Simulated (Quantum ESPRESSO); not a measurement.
# Mg2NCl under biaxial strain, [001] free

How do the gap, the valleys and the masses of Mg2NCl change in a film strained to its substrate, grown along [001]? The cell was relaxed beforehand at this level; its volume lies 0.3 % under that of the starting entry.

Main program and level: Quantum ESPRESSO 7.5; DFT PBE, scalar-relativistic, plane waves, SSSP efficiency pseudopotentials.

**1. The structure**

Symmetry: R-3m, No. 166, trigonal system. Conventional cell: a = 3.318 Å, b = 3.318 Å, c = 17.992 Å, α = 90.00°, β = 90.00°, γ = 120.00°. Mg has 3 N at 2.16 Å and 3 Cl at 2.76 Å and 3 Mg at 2.78 Å nearest. Nearest to N lie 6 Mg at 2.16 Å. Cl has 6 Mg at 2.76 Å nearest. Farther neighbours and most contacts between anions are not listed.

Coordinates:

```cif
data_structure
_symmetry_space_group_name_H-M 'R-3m:H'
_symmetry_Int_Tables_number 166
_cell_length_a 3.3180
_cell_length_b 3.3180
_cell_length_c 17.9917
_cell_angle_alpha 90.000
_cell_angle_beta 90.000
_cell_angle_gamma 120.000
_cell_volume 171.54
loop_
_atom_site_label
_atom_site_type_symbol
_atom_site_symmetry_multiplicity
_atom_site_Wyckoff_symbol
_atom_site_fract_x
_atom_site_fract_y
_atom_site_fract_z
_atom_site_occupancy
Mg1 Mg 6 c 0.33333 0.66667 0.88928 1
N1 N 3 b 0.66667 0.33333 0.83333 1
Cl1 Cl 3 a 0.00000 0.00000 0.00000 1
```

**2. Ground state**

The ground state of the cell from which the strained cells are made.

File scf.in:

```
&CONTROL
  calculation = 'scf'
  prefix      = 'x'
  outdir      = './tmp'
  pseudo_dir  = './pseudo'
  tprnfor     = .true.
  tstress     = .true.
/
&SYSTEM
  ibrav       = 0
  nat         = 4
  ntyp        = 3
  ecutwfc     = 60.0
  ecutrho     = 480.0
  occupations = 'fixed'
  nbnd        = 10
/
&ELECTRONS
  conv_thr         = 1.0d-12
  mixing_beta      = 0.7
  electron_maxstep = 100
/
ATOMIC_SPECIES
 Mg     24.3050  Mg.upf
 N      14.0070  N.upf
 Cl     35.4500  Cl.upf
CELL_PARAMETERS angstrom
     1.659018797    0.957834783    5.997228576
    -1.659018797    0.957834783    5.997228576
     0.000000000   -1.915670065    5.997228496
ATOMIC_POSITIONS crystal
 Mg     0.222613419   0.222613419   0.222613419
 Mg     0.777386581   0.777386581   0.777386581
 N      0.500000000   0.500000000   0.500000000
 Cl     1.000000000   0.000000000   0.000000000
K_POINTS automatic
 9 9 9 0 0 0
```

Run with:

```sh
$ OMP_NUM_THREADS=1 mpirun -n 4 pw.x -nk 4 -in scf.in > scf.out
```

Log:

```text
Program PWSCF v.7.5

     This program is part of the open-source Quantum ESPRESSO suite
     for quantum simulation of materials; please cite
         "P. Giannozzi et al., J. Phys.:Condens. Matter 21 395502 (2009);
         "P. Giannozzi et al., J. Phys.:Condens. Matter 29 465901 (2017);
         "P. Giannozzi et al., J. Chem. Phys. 152 154105 (2020);
     in publications or presentations arising from this work. More details at

     file Mg.upf: wavefunction(s)  3S renormalized
[...]
Computing stress (Cartesian axis) and pressure

     negative rho (up, down):  1.446E-02 0.000E+00
          total   stress  (Ry/bohr**3)                   (kbar)     P=       -0.02
  -0.00000027   0.00000000  -0.00000000           -0.04        0.00       -0.00
  -0.00000000  -0.00000027  -0.00000000           -0.00       -0.04       -0.00
   0.00000000  -0.00000000   0.00000019            0.00       -0.00        0.03

     Writing all to output data dir ./tmp/x.save/ :
     XML data file, charge density, pseudopotentials, collected wavefunctions

   JOB DONE.
[key lines of the parts left out:]
!    total energy              =    -121.05486493 Ry
convergence has been achieved in  14 iterations
```

It took 81 s on 4 MPI ranks of Arm Neoverse V1, shared host; peak memory 0.22 GiB; 5.4 min of CPU time.

This step gave:

```
free energy                  : -1647.0353 eV
energy per atom              : -411.7588 eV
volume per atom              : 14.29 Å³
pressure                     : -0.001667 GPa
gap on the ground-state mesh : 2.236 eV
```

At this level the gap is 2.24 eV on the k-mesh of the self-consistent run, which can miss the band edges.

**3. Cell, strain +0 %**

The unstrained member of the series.

File relax.in:

```
&CONTROL
  calculation   = 'relax'
  prefix        = 'x'
  outdir        = './tmp'
  pseudo_dir    = './pseudo'
  tprnfor       = .true.
  tstress       = .true.
  forc_conv_thr = 1.5d-04
  etot_conv_thr = 1.0d-06
  nstep         = 40
/
&SYSTEM
  ibrav       = 0
  nat         = 4
  ntyp        = 3
  ecutwfc     = 60.0
  ecutrho     = 480.0
  occupations = 'smearing'
  smearing    = 'gaussian'
  degauss     = 0.001
/
&ELECTRONS
  conv_thr         = 1.0d-10
  mixing_beta      = 0.7
  electron_maxstep = 100
/
&IONS
/
ATOMIC_SPECIES
 Mg     24.3050  Mg.upf
 N      14.0070  N.upf
 Cl     35.4500  Cl.upf
CELL_PARAMETERS angstrom
     1.659018797    0.957834783    5.997228576
    -1.659018797    0.957834783    5.997228576
     0.000000000   -1.915670065    5.997228496
ATOMIC_POSITIONS crystal
 Mg     0.222613419   0.222613419   0.222613419
 Mg     0.777386581   0.777386581   0.777386581
 N      0.500000000   0.500000000   0.500000000
 Cl     1.000000000   0.000000000   0.000000000
K_POINTS automatic
 9 9 9 0 0 0
```

Run with:

```sh
$ OMP_NUM_THREADS=1 mpirun -n 4 pw.x -nk 4 -in relax.in > relax.out
```

Log:

```text
[banner, memory and clock lines left out]
Program PWSCF v.7.5

     file Mg.upf: wavefunction(s)  3S renormalized
     Message from routine setup:
     using ibrav=0 with symmetry is DISCOURAGED, use correct ibrav instead

     G-vector sticks info

     bravais-lattice index     =            0
     lattice parameter (alat)  =      11.8973  a.u.
     unit-cell volume          =     385.8695 (a.u.)^3
     number of atoms/cell      =            4
[...]
End of BFGS Geometry Optimization

     Final energy             =    -121.0548649308 Ry
Begin final coordinates

ATOMIC_POSITIONS (crystal)
Mg               0.2226134190        0.2226134190        0.2226134190
Mg               0.7773865810        0.7773865810        0.7773865810
N                0.5000000000        0.5000000000        0.5000000000
Cl               1.0000000000       -0.0000000000        0.0000000000
End final coordinates

     XML data file, charge density, pseudopotentials, collected wavefunctions
[key lines of the parts left out:]
!    total energy              =    -121.05486493 Ry
the Fermi energy is     6.7510 ev
convergence has been achieved in  14 iterations
```

Elapsed: 84 s, on 4 MPI ranks; peak memory 0.23 GiB.

No atom moved by 0.005 Å in the relaxation.

The pressure is 0.00 GPa.

**4. Band edges, strain +0 %**

The curvature is taken from levels at small steps around each extremum, in 13 directions and at two step lengths.

File bands.in:

```
&CONTROL
  verbosity = 'high'
  calculation   = 'bands'
  prefix        = 'x'
  outdir        = './tmp'
  pseudo_dir    = './pseudo'
/
&SYSTEM
  nbnd = 18
  ibrav       = 0
  nat         = 4
  ntyp        = 3
  ecutwfc     = 60.0
  ecutrho     = 480.0
  occupations = 'smearing'
  smearing    = 'gaussian'
  degauss     = 0.001
/
&ELECTRONS
  diago_full_acc = .true.
  diago_thr_init = 1.0d-9
  conv_thr         = 1.0d-10
  mixing_beta      = 0.7
  electron_maxstep = 100
/
ATOMIC_SPECIES
 Mg     24.3050  Mg.upf
 N      14.0070  N.upf
 Cl     35.4500  Cl.upf
CELL_PARAMETERS angstrom
     1.659018797    0.957834783    5.997228576
    -1.659018797    0.957834783    5.997228576
     0.000000000   -1.915670065    5.997228496
ATOMIC_POSITIONS crystal
 Mg     0.222613419   0.222613419   0.222613419
 Mg     0.777386581   0.777386581   0.777386581
 N      0.500000000   0.500000000   0.500000000
 Cl     1.000000000   0.000000000   0.000000000
K_POINTS crystal
 159
   0.000000000  0.000000000  0.000000000 1
   0.002112328 -0.002112328  0.000000000 1
   0.001219553  0.001219553 -0.002439107 1
   0.007635909  0.007635909  0.007635908 1
   0.002355996 -0.000631287 -0.001724709 1
   0.000631287 -0.002355996  0.001724709 1
   0.006893044  0.003905761  0.005399403 1
  -0.003905761 -0.006893044 -0.005399403 1
      [... 151 more points cut here ...]
```

Run with:

```sh
$ OMP_NUM_THREADS=1 mpirun -n 4 pw.x -nk 4 -in bands.in > bands.out
```

Log:

```text
[banner, memory and clock lines left out]
Program PWSCF v.7.5

     file Mg.upf: wavefunction(s)  3S renormalized

     Atomic positions and unit cell read from directory:
     ./tmp/x.save/

     Message from routine setup:
     using ibrav=0 with symmetry is DISCOURAGED, use correct ibrav instead

     G-vector sticks info

     bravais-lattice index     =            0
     lattice parameter (alat)  =      11.8973  a.u.
     unit-cell volume          =     385.8695 (a.u.)^3
     number of atoms/cell      =            4
     number of atomic types    =            3
[...]
-10.7727  -7.0042  -0.5317   3.3854   3.3860   4.7345   5.7431   5.7440
[...]
17.5936  19.0959

          k = 0.0000 0.0080-0.0000 (  3072 PWs)   bands (ev):

[...]
17.5936  19.0959

          k = 0.0000 0.0000 0.0080 (  3072 PWs)   bands (ev):

[...]
17.5921  19.0957

     [... levels at further points cut ...]
          k = 0.0174-0.0174-0.0174 (  3064 PWs)   bands (ev):

   -10.7718  -7.0037  -0.5287   3.3796   3.3850   4.7293   5.7345   5.7429
     7.9950  11.1097  14.0950  14.5781  15.1066  15.1158  15.9284  15.9525
    17.6231  19.0732

     XML data file, pseudopotentials, collected wavefunctions
```

Elapsed: 2.7 min, on 4 MPI ranks; peak memory 0.18 GiB; 11 min of CPU time.

Principal masses from central differences at 0.008 and 0.03 1/Å; none where several bands meet, where no mass tensor could be fitted or where the gap at the point is too small for a parabola; 0.04 and 0.08 1/Å away from Γ, extrapolated to zero step, since the plane-wave count jumps with k. Band extrema:

| band | point | k1 | k2 | k3 | valleys in the zone | degeneracy | E - E_VBM (eV) | direct gap there (eV) | m1 (m_e) | m2 (m_e) | m3 (m_e) | DOS mass of one valley (m_e) | conductivity mass (m_e) | non-parabolicity (1/eV) |
| --- | --- | --- | --- | --- | --- | --- | --- | --- | --- | --- | --- | --- | --- | --- |
| conduction | Γ | 0 | 0 | 0 | 1 | 1 | 2.236 | 2.236 | 0.196 | 0.257 | 0.257 | 0.235 | 0.233 | - |
| conduction | F | 0 | 0.5 | -0.5 | 3 | 1 | 3.203 | 3.918 | 0.294 | 0.664 | 0.675 | 0.509 | 0.469 | - |
| valence | Γ | 0 | 0 | 0 | 1 | 2 | 0 | 2.236 | - | - | - | - | - | - |

The gap is 2.236 eV.

**5. Cell, strain -0.5 %**

The strain in the plane is imposed. The free axis is adjusted in a few runs until its stress vanishes, with the ions relaxed where symmetry leaves them free; the last run is shown.

relax.in, as its differences from that of step 3:

```diff
@@ -33,5 +33,5 @@
 CELL_PARAMETERS angstrom
-     1.659018797    0.957834783    5.997228576
-    -1.659018797    0.957834783    5.997228576
-     0.000000000   -1.915670065    5.997228496
+     1.650723703    0.953045609    6.006544271
+    -1.650723703    0.953045609    6.006544271
+     0.000000000   -1.906091715    6.006544191
 ATOMIC_POSITIONS crystal
```

Run with:

```sh
$ OMP_NUM_THREADS=1 mpirun -n 4 pw.x -nk 4 -in relax.in > relax.out
```

Log:

```text
[banner, memory and clock lines left out]
Program PWSCF v.7.5

     file Mg.upf: wavefunction(s)  3S renormalized
     Message from routine setup:
     using ibrav=0 with symmetry is DISCOURAGED, use correct ibrav instead

     G-vector sticks info

     bravais-lattice index     =            0
     lattice parameter (alat)  =      11.9085  a.u.
     unit-cell volume          =     382.6138 (a.u.)^3
     number of atoms/cell      =            4
[...]
(criteria: energy <  1.0E-06 Ry, force <  1.5E-04 Ry/Bohr)

     End of BFGS Geometry Optimization

     Final energy             =    -121.0546867596 Ry

     File ./tmp/x.bfgs deleted, as requested
Begin final coordinates

ATOMIC_POSITIONS (crystal)
[...]
N                0.5000000000        0.5000000000        0.5000000000
Cl               1.0000000000       -0.0000000000        0.0000000000
End final coordinates

     XML data file, charge density, pseudopotentials, collected wavefunctions
[key lines of the parts left out:]
!    total energy              =    -121.05468676 Ry
the Fermi energy is     6.8635 ev
convergence has been achieved in   6 iterations
```

Run time: 2.3 min. Hardware: 4 MPI ranks; peak memory 0.23 GiB.

Hardly anything moved in the relaxation; the energy changed by under 0.2 meV an atom.

With a free strain of +0.15 %, built into this cell, the stress on the free axis is gone.

**6. Band edges, strain -0.5 %**

File bands.in:

```
&CONTROL
  verbosity = 'high'
  calculation   = 'bands'
  prefix        = 'x'
  outdir        = './tmp'
  pseudo_dir    = './pseudo'
/
&SYSTEM
  nbnd = 18
  ibrav       = 0
  nat         = 4
  ntyp        = 3
  ecutwfc     = 60.0
  ecutrho     = 480.0
  occupations = 'smearing'
  smearing    = 'gaussian'
  degauss     = 0.001
/
&ELECTRONS
  diago_full_acc = .true.
  diago_thr_init = 1.0d-9
  conv_thr         = 1.0d-10
  mixing_beta      = 0.7
  electron_maxstep = 100
/
ATOMIC_SPECIES
 Mg     24.3050  Mg.upf
 N      14.0070  N.upf
 Cl     35.4500  Cl.upf
CELL_PARAMETERS angstrom
     1.650723703    0.953045609    6.006544271
    -1.650723703    0.953045609    6.006544271
     0.000000000   -1.906091715    6.006544191
ATOMIC_POSITIONS crystal
 Mg     0.222646384   0.222646384   0.222646384
 Mg     0.777353616   0.777353616   0.777353616
 N      0.500000000   0.500000000   0.500000000
 Cl     1.000000000   0.000000000   0.000000000
K_POINTS crystal
 106
   0.000000000  0.000000000  0.000000000 1
   0.002101767 -0.002101767  0.000000000 1
   0.001213455  0.001213455 -0.002426911 1
   0.007647770  0.007647770  0.007647770 1
   0.002344216 -0.000628131 -0.001716085 1
   0.000628131 -0.002344216  0.001716085 1
   0.006893963  0.003921616  0.005407790 1
  -0.003921616 -0.006893963 -0.005407790 1
      [... 98 more points cut here ...]
```

Run with:

```sh
$ OMP_NUM_THREADS=1 mpirun -n 4 pw.x -nk 4 -in bands.in > bands.out
```

Log:

```text
[banner, memory and clock lines left out]
Program PWSCF v.7.5

     file Mg.upf: wavefunction(s)  3S renormalized

     Atomic positions and unit cell read from directory:
     ./tmp/x.save/

     Message from routine setup:
     using ibrav=0 with symmetry is DISCOURAGED, use correct ibrav instead

     G-vector sticks info

     bravais-lattice index     =            0
     lattice parameter (alat)  =      11.9085  a.u.
     unit-cell volume          =     382.6138 (a.u.)^3
     number of atoms/cell      =            4
     number of atomic types    =            3
[...]
-10.7317  -6.9598  -0.5060   3.4988   3.4994   4.7739   5.8462   5.8471
[...]
17.7315  19.2530

          k =-0.0000 0.0080-0.0000 (  3039 PWs)   bands (ev):

[...]
17.7315  19.2530

          k =-0.0000-0.0000 0.0080 (  3040 PWs)   bands (ev):

[...]
17.7298  19.2527

     [... levels at further points cut ...]
          k = 0.0174-0.0174-0.0174 (  3029 PWs)   bands (ev):

   -10.7308  -6.9593  -0.5030   3.4929   3.4984   4.7687   5.8377   5.8459
     8.1098  11.2723  14.2097  14.6372  15.2574  15.2670  16.0919  16.1171
    17.7617  19.2310

     XML data file, pseudopotentials, collected wavefunctions
```

It took 1.8 min on 4 MPI ranks; peak memory 0.2 GiB.

Principal masses from central differences at 0.008 and 0.03 1/Å; none where several bands meet, where no mass tensor could be fitted or where the gap at the point is too small for a parabola; 0.04 and 0.08 1/Å away from Γ, extrapolated to zero step, since the plane-wave count jumps with k. Band extrema:

| band | point | k1 | k2 | k3 | valleys in the zone | degeneracy | E - E_VBM (eV) | direct gap there (eV) | m1 (m_e) | m2 (m_e) | m3 (m_e) | DOS mass of one valley (m_e) | conductivity mass (m_e) | non-parabolicity (1/eV) |
| --- | --- | --- | --- | --- | --- | --- | --- | --- | --- | --- | --- | --- | --- | --- |
| conduction | Γ | 0 | 0 | 0 | 1 | 1 | 2.248 | 2.248 | 0.195 | 0.263 | 0.263 | 0.238 | 0.235 | - |
| valence | Γ | 0 | 0 | 0 | 1 | 2 | 0 | 2.248 | - | - | - | - | - | - |

The gap is 2.248 eV, +12 meV against the first member of the series.

**7. Cell, strain +0.5 %**

relax.in, as its differences from that of step 5:

```diff
@@ -33,5 +33,5 @@
 CELL_PARAMETERS angstrom
-     1.650723703    0.953045609    6.006544271
-    -1.650723703    0.953045609    6.006544271
-     0.000000000   -1.906091715    6.006544191
+     1.667313891    0.962623957    5.987912881
+    -1.667313891    0.962623957    5.987912881
+     0.000000000   -1.925248415    5.987912801
 ATOMIC_POSITIONS crystal
```

Run with:

```sh
$ OMP_NUM_THREADS=1 mpirun -n 4 pw.x -nk 4 -in relax.in > relax.out
```

Log:

```text
[banner, memory and clock lines left out]
Program PWSCF v.7.5

     file Mg.upf: wavefunction(s)  3S renormalized
     Message from routine setup:
     using ibrav=0 with symmetry is DISCOURAGED, use correct ibrav instead

     G-vector sticks info

     bravais-lattice index     =            0
     lattice parameter (alat)  =      11.8860  a.u.
     unit-cell volume          =     389.1324 (a.u.)^3
     number of atoms/cell      =            4
[...]
(criteria: energy <  1.0E-06 Ry, force <  1.5E-04 Ry/Bohr)

     End of BFGS Geometry Optimization

     Final energy             =    -121.0547261239 Ry

     File ./tmp/x.bfgs deleted, as requested
Begin final coordinates

ATOMIC_POSITIONS (crystal)
[...]
N                0.5000000000        0.5000000000        0.5000000000
Cl               1.0000000000        0.0000000000       -0.0000000000
End final coordinates

     XML data file, charge density, pseudopotentials, collected wavefunctions
[key lines of the parts left out:]
!    total energy              =    -121.05472612 Ry
the Fermi energy is     6.6565 ev
convergence has been achieved in   6 iterations
```

The job ended after 2.2 min (4 MPI ranks; peak memory 0.23 GiB; 8.8 min of CPU time).

Hardly anything moved in the relaxation; the energy changed by under 0.2 meV an atom.

With a free strain of -0.15 %, built into this cell, the stress on the free axis is gone.

**8. Band edges, strain +0.5 %**

File bands.in:

```
&CONTROL
  verbosity = 'high'
  calculation   = 'bands'
  prefix        = 'x'
  outdir        = './tmp'
  pseudo_dir    = './pseudo'
/
&SYSTEM
  nbnd = 18
  ibrav       = 0
  nat         = 4
  ntyp        = 3
  ecutwfc     = 60.0
  ecutrho     = 480.0
  occupations = 'smearing'
  smearing    = 'gaussian'
  degauss     = 0.001
/
&ELECTRONS
  diago_full_acc = .true.
  diago_thr_init = 1.0d-9
  conv_thr         = 1.0d-10
  mixing_beta      = 0.7
  electron_maxstep = 100
/
ATOMIC_SPECIES
 Mg     24.3050  Mg.upf
 N      14.0070  N.upf
 Cl     35.4500  Cl.upf
CELL_PARAMETERS angstrom
     1.667313891    0.962623957    5.987912881
    -1.667313891    0.962623957    5.987912881
     0.000000000   -1.925248415    5.987912801
ATOMIC_POSITIONS crystal
 Mg     0.222583527   0.222583527   0.222583527
 Mg     0.777416473   0.777416473   0.777416473
 N      0.500000000   0.500000000   0.500000000
 Cl     1.000000000   0.000000000   0.000000000
K_POINTS crystal
 106
   0.000000000  0.000000000  0.000000000 1
   0.002122890 -0.002122890  0.000000000 1
   0.001225651  0.001225651 -0.002451302 1
   0.007624047  0.007624047  0.007624047 1
   0.002367776 -0.000634444 -0.001733333 1
   0.000634444 -0.002367776  0.001733333 1
   0.006892126  0.003889906  0.005391016 1
  -0.003889906 -0.006892126 -0.005391016 1
      [... 98 more points cut here ...]
```

Run with:

```sh
$ OMP_NUM_THREADS=1 mpirun -n 4 pw.x -nk 4 -in bands.in > bands.out
```

Log:

```text
[banner, memory and clock lines left out]
Program PWSCF v.7.5

     file Mg.upf: wavefunction(s)  3S renormalized

     Atomic positions and unit cell read from directory:
     ./tmp/x.save/

     Message from routine setup:
     using ibrav=0 with symmetry is DISCOURAGED, use correct ibrav instead

     G-vector sticks info

     bravais-lattice index     =            0
     lattice parameter (alat)  =      11.8860  a.u.
     unit-cell volume          =     389.1324 (a.u.)^3
     number of atoms/cell      =            4
     number of atomic types    =            3
[...]
-10.8136  -7.0474  -0.5570   3.2742   3.2747   4.6956   5.6426   5.6435
[...]
17.4576  18.9430

          k =-0.0000 0.0080 0.0000 (  3072 PWs)   bands (ev):

[...]
17.4576  18.9428

          k = 0.0000-0.0000 0.0080 (  3072 PWs)   bands (ev):

[...]
17.4563  18.9424

     [... levels at further points cut ...]
          k = 0.0173-0.0173-0.0173 (  3074 PWs)   bands (ev):

   -10.8127  -7.0469  -0.5541   3.2684   3.2738   4.6903   5.6339   5.6424
     7.8794  10.9502  13.9809  14.5237  14.9555  14.9642  15.7687  15.7916
    17.4865  18.9192

     XML data file, pseudopotentials, collected wavefunctions
```

Run time: 1.7 min. Hardware: 4 MPI ranks; peak memory 0.2 GiB; 6.9 min of CPU time.

Principal masses from central differences at 0.008 and 0.03 1/Å; none where several bands meet, where no mass tensor could be fitted or where the gap at the point is too small for a parabola; 0.04 and 0.08 1/Å away from Γ, extrapolated to zero step, since the plane-wave count jumps with k. Band extrema:

| band | point | k1 | k2 | k3 | valleys in the zone | degeneracy | E - E_VBM (eV) | direct gap there (eV) | m1 (m_e) | m2 (m_e) | m3 (m_e) | DOS mass of one valley (m_e) | conductivity mass (m_e) | non-parabolicity (1/eV) |
| --- | --- | --- | --- | --- | --- | --- | --- | --- | --- | --- | --- | --- | --- | --- |
| conduction | Γ | 0 | 0 | 0 | 1 | 1 | 2.221 | 2.221 | 0.198 | 0.252 | 0.252 | 0.232 | 0.231 | - |
| valence | Γ | 0 | 0 | 0 | 1 | 2 | 0 | 2.221 | - | - | - | - | - | - |

The gap is 2.221 eV, -15 meV against the first member of the series.

(Continued in part 2 of 3.)

[Launcher and loader lines and one remark on files are left out of these logs.]

[Logs are printed without paths, hosts, clocks, repeated set-up lines and the standing remarks that a program may print on its own settings, such as how far it seeks lower states.]

[Hosts, paths, dates, database ids (printed as entryN), source tags and the programs' standing remarks are cut or masked in the printed files.]
